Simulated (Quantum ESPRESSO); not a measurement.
# TiTe2 (P-3m1): a volume series of phonon spectra, part 3 of 8

Wanted: mode Grüneisen parameters of TiTe2 and a free-energy fit over volumes.

Quantum ESPRESSO 7.5; DFT PBE, scalar-relativistic, plane waves, GBRV ultrasoft pseudopotentials.

So far. Step 2 (A first coarse run): The start is under 0.90 GPa at this level and looks like a metal on this mesh. Step 3 (Finding the static equilibrium): After the last step pw.x solved the final cell once more on a basis chosen for it, which moves the energy without moving the atoms.

## 4. Ground state at this cell

A tight ground state at this cell gives the energy and pressure of this member.

Contents of scf.in:

```
&CONTROL
  calculation = 'scf'
  prefix      = 'x'
  outdir      = './tmp'
  pseudo_dir  = './pseudo'
  tprnfor     = .true.
  tstress     = .true.
/
&SYSTEM
  ibrav       = 0
  nat         = 3
  ntyp        = 2
  ecutwfc     = 40.0
  ecutrho     = 240.0
  occupations = 'smearing'
  smearing    = 'mv'
  degauss     = 0.02
/
&ELECTRONS
  conv_thr         = 1.0d-12
  mixing_beta      = 0.7
  electron_maxstep = 100
/
ATOMIC_SPECIES
 Ti     47.8670  Ti.upf
 Te    127.6000  Te.upf
CELL_PARAMETERS angstrom
     3.777312595    0.000000000    0.000000000
    -1.888656298    3.271248665    0.000000000
     0.000000000    0.000000000    6.821277665
ATOMIC_POSITIONS crystal
 Ti     0.000000000   0.000000000   0.000000000
 Te     0.666666667   0.333333333   0.253032955
 Te     0.333333333   0.666666667   0.746967045
K_POINTS automatic
 12 12 6 0 0 0
```

On the command line:

```
$ OMP_NUM_THREADS=1 mpirun -n 8 pw.x -nk 8 -in scf.in > scf.out
```

The log of the run:

```text
[banner, memory and clock lines left out]
Program PWSCF v.7.5

     Message from routine setup:
     using ibrav=0 with symmetry is DISCOURAGED, use correct ibrav instead

     G-vector sticks info

     bravais-lattice index     =            0
     lattice parameter (alat)  =       7.1381  a.u.
     unit-cell volume          =     568.7990 (a.u.)^3
     number of atoms/cell      =            3
     number of atomic types    =            2
     number of electrons       =        24.00
     number of Kohn-Sham states=           16
     kinetic-energy cutoff     =      40.0000  Ry
     charge density cutoff     =     240.0000  Ry
     scf convergence threshold =      1.0E-12
     mixing beta               =       0.7000
     number of iterations used =            8  plain     mixing
     Exchange-correlation= SLA  PW   PBE  PBE
                           (   1   4   3   4   0   0   0)

     celldm(1)=   7.138086  celldm(2)=   0.000000  celldm(3)=   0.000000
     celldm(4)=   0.000000  celldm(5)=   0.000000  celldm(6)=   0.000000

     crystal axes: (cart. coord. in units of alat)
               a(1) = (   1.000000   0.000000   0.000000 )
               a(2) = (  -0.500000   0.866025   0.000000 )
               a(3) = (   0.000000   0.000000   1.805855 )

     reciprocal axes: (cart. coord. in units 2 pi/alat)
               b(1) = (  1.000000  0.577350 -0.000000 )
               b(2) = (  0.000000  1.154701  0.000000 )
               b(3) = (  0.000000 -0.000000  0.553754 )

     PseudoPot. # 1 for Ti read from file:
     ./pseudo/Ti.upf
     Pseudo is Ultrasoft + core correction, Zval = 12.0
     Using radial grid of  851 points,  6 beta functions with:
                l(1) =   0
                l(2) =   0
                l(3) =   1
                l(4) =   1
                l(5) =   2
                l(6) =   2
     Q(r) pseudized with  6 coefficients,  rinner =    1.000   1.000   1.000
                                                       1.000   1.000

     PseudoPot. # 2 for Te read from file:
     ./pseudo/Te.upf
     Pseudo is Ultrasoft + core correction, Zval =  6.0
     Using radial grid of  891 points,  5 beta functions with:
                l(1) =   0
                l(2) =   0
                l(3) =   1
                l(4) =   1
                l(5) =   2
     Q(r) pseudized with  6 coefficients,  rinner =    1.800   1.800   1.800
                                                       1.800   1.800

     atomic species   valence    mass     pseudopotential
     Ti               12.00    47.86700     Ti( 1.00)
     Te                6.00   127.60000     Te( 1.00)

     12 Sym. Ops., with inversion, found

   Cartesian axes

     site n.     atom                  positions (alat units)
         1        Ti     tau(   1) = (   0.0000000   0.0000000   0.0000000  )
         2        Te     tau(   2) = (   0.5000000   0.2886751   0.4569407  )
         3        Te     tau(   3) = (  -0.0000000   0.5773503   1.3489139  )

     number of k points=   100  Marzari-Vanderbilt smearing, width (Ry)=  0.0200

     Number of k-points >= 100: set verbosity='high' to print them.

     Dense  grid:    35829 G-vectors     FFT dimensions: (  36,  36,  64)

     Smooth grid:    19425 G-vectors     FFT dimensions: (  30,  30,  54)

     Check: negative core charge=   -0.000001

     Initial potential from superposition of free atoms

     starting charge      22.9995, renormalised to      24.0000

     negative rho (up, down):  1.614E-03 0.000E+00
     Starting wfcs are   18 randomized atomic wfcs

     per-process dynamical memory:    33.6 Mb

     Self-consistent Calculation

     iteration #  1     ecut=    40.00 Ry     beta= 0.70
     Davidson diagonalization with overlap
     ethr =  1.00E-02,  avg # of iterations =  2.0

     negative rho (up, down):  1.023E-03 0.000E+00

     total energy              =    -171.82170049 Ry
     estimated scf accuracy    <       0.85059729 Ry

     iteration #  2     ecut=    40.00 Ry     beta= 0.70
     Davidson diagonalization with overlap
     ethr =  3.54E-03,  avg # of iterations =  5.1

     negative rho (up, down):  1.218E-03 0.000E+00

     total energy              =    -171.81671056 Ry
     estimated scf accuracy    <       6.71880973 Ry

     iteration #  3     ecut=    40.00 Ry     beta= 0.70
     Davidson diagonalization with overlap
     ethr =  3.54E-03,  avg # of iterations =  5.2

     negative rho (up, down):  1.233E-03 0.000E+00

     total energy              =    -172.40819538 Ry
     estimated scf accuracy    <       0.27394925 Ry

     iteration #  4     ecut=    40.00 Ry     beta= 0.70
     Davidson diagonalization with overlap
     ethr =  1.14E-03,  avg # of iterations =  2.3

     negative rho (up, down):  1.273E-03 0.000E+00

     total energy              =    -172.37939203 Ry
     estimated scf accuracy    <       0.17731039 Ry

     iteration #  5     ecut=    40.00 Ry     beta= 0.70
     Davidson diagonalization with overlap
     ethr =  7.39E-04,  avg # of iterations =  4.4

     negative rho (up, down):  1.227E-03 0.000E+00

     total energy              =    -172.40119551 Ry
     estimated scf accuracy    <       0.00437180 Ry

     iteration #  6     ecut=    40.00 Ry     beta= 0.70
     Davidson diagonalization with overlap
     ethr =  1.82E-05,  avg # of iterations =  5.7

     negative rho (up, down):  1.226E-03 0.000E+00

     total energy              =    -172.40374127 Ry
     estimated scf accuracy    <       0.00254117 Ry

     iteration #  7     ecut=    40.00 Ry     beta= 0.70
     Davidson diagonalization with overlap
     ethr =  1.06E-05,  avg # of iterations =  2.0

     negative rho (up, down):  1.229E-03 0.000E+00

     total energy              =    -172.40399449 Ry
     estimated scf accuracy    <       0.00003152 Ry

     iteration #  8     ecut=    40.00 Ry     beta= 0.70
     Davidson diagonalization with overlap
     ethr =  1.31E-07,  avg # of iterations =  5.2

     negative rho (up, down):  1.229E-03 0.000E+00

     total energy              =    -172.40402986 Ry
     estimated scf accuracy    <       0.00000623 Ry

     iteration #  9     ecut=    40.00 Ry     beta= 0.70
     Davidson diagonalization with overlap
     ethr =  2.59E-08,  avg # of iterations =  2.0

     negative rho (up, down):  1.228E-03 0.000E+00

     total energy              =    -172.40402806 Ry
     estimated scf accuracy    <       0.00001061 Ry

     iteration # 10     ecut=    40.00 Ry     beta= 0.70
     Davidson diagonalization with overlap
     ethr =  2.59E-08,  avg # of iterations =  2.0

     negative rho (up, down):  1.228E-03 0.000E+00

     total energy              =    -172.40402873 Ry
     estimated scf accuracy    <       0.00000182 Ry

     iteration # 11     ecut=    40.00 Ry     beta= 0.70
     Davidson diagonalization with overlap
     ethr =  7.56E-09,  avg # of iterations =  3.4

     negative rho (up, down):  1.228E-03 0.000E+00

     total energy              =    -172.40402902 Ry
     estimated scf accuracy    <       0.00000052 Ry

     iteration # 12     ecut=    40.00 Ry     beta= 0.70
     Davidson diagonalization with overlap
     ethr =  2.15E-09,  avg # of iterations =  1.5

     negative rho (up, down):  1.228E-03 0.000E+00

     total energy              =    -172.40402907 Ry
     estimated scf accuracy    <       0.00000001 Ry

     iteration # 13     ecut=    40.00 Ry     beta= 0.70
     Davidson diagonalization with overlap
     ethr =  5.50E-11,  avg # of iterations =  4.7

     negative rho (up, down):  1.228E-03 0.000E+00

     total energy              =    -172.40402908 Ry
     estimated scf accuracy    <          1.4E-09 Ry

     iteration # 14     ecut=    40.00 Ry     beta= 0.70
     Davidson diagonalization with overlap
     ethr =  6.04E-12,  avg # of iterations =  2.7

     negative rho (up, down):  1.228E-03 0.000E+00

     total energy              =    -172.40402908 Ry
     estimated scf accuracy    <          2.4E-10 Ry

     iteration # 15     ecut=    40.00 Ry     beta= 0.70
     Davidson diagonalization with overlap
     ethr =  1.01E-12,  avg # of iterations =  2.6

     negative rho (up, down):  1.228E-03 0.000E+00

     total energy              =    -172.40402908 Ry
     estimated scf accuracy    <          6.4E-11 Ry

     iteration # 16     ecut=    40.00 Ry     beta= 0.70
     Davidson diagonalization with overlap
     ethr =  2.66E-13,  avg # of iterations =  3.2

     negative rho (up, down):  1.228E-03 0.000E+00

     total energy              =    -172.40402908 Ry
     estimated scf accuracy    <          2.9E-12 Ry

     iteration # 17     ecut=    40.00 Ry     beta= 0.70
     Davidson diagonalization with overlap
     ethr =  1.00E-13,  avg # of iterations =  1.1

     negative rho (up, down):  1.228E-03 0.000E+00

     End of self-consistent calculation

     Number of k-points >= 100: set verbosity='high' to print the bands.

     the Fermi energy is     7.3454 ev

!    total energy              =    -172.40402908 Ry
     estimated scf accuracy    <          3.0E-13 Ry
     smearing contrib. (-TS)   =      -0.00045103 Ry
     internal energy E=F+TS    =    -172.40357804 Ry

     The total energy is F=E-TS. E is the sum of the following terms:
     one-electron contribution =     -88.82279713 Ry
     hartree contribution      =      51.72651618 Ry
     xc contribution           =     -46.93723497 Ry
     ewald contribution        =     -88.37006213 Ry

     convergence has been achieved in  17 iterations

     negative rho (up, down):  1.228E-03 0.000E+00

     Forces acting on atoms (cartesian axes, Ry/au):

     atom    1 type  1   force =     0.00000000    0.00000000    0.00000000
     atom    2 type  2   force =     0.00000000   -0.00000000    0.00000554
     atom    3 type  2   force =     0.00000000    0.00000000   -0.00000554

     Total force =     0.000008     Total SCF correction =     0.000000

     Computing stress (Cartesian axis) and pressure

     negative rho (up, down):  1.228E-03 0.000E+00
          total   stress  (Ry/bohr**3)                   (kbar)     P=       -0.03
  -0.00000026  -0.00000000  -0.00000000           -0.04       -0.00       -0.00
  -0.00000000  -0.00000026  -0.00000000           -0.00       -0.04       -0.00
  -0.00000000  -0.00000000  -0.00000015           -0.00       -0.00       -0.02

     XML data file, charge density, pseudopotentials, collected wavefunctions
```

Elapsed: 14 s, on 8 MPI ranks of Arm Neoverse V2, shared host.

On a basis chosen for the relaxed cell the pressure is -0.0033 GPa, small enough for phonons.

[end of part 3 of 8]

[Logs are printed without paths, hosts, clocks, repeated set-up lines and the standing remarks that a program may print on its own settings, such as how far it seeks lower states.]

[Hosts, paths, dates, database ids (printed as entryN), source tags and the programs' standing remarks are cut or masked in the printed files.]

[A step with changed settings may run another functional than the one named; its input shows which.]

[Pressures of single members of a volume series are the stress at the run's cutoff; with an incomplete basis they can lie off −dE/dV of the same runs, and they are not shown converged.]
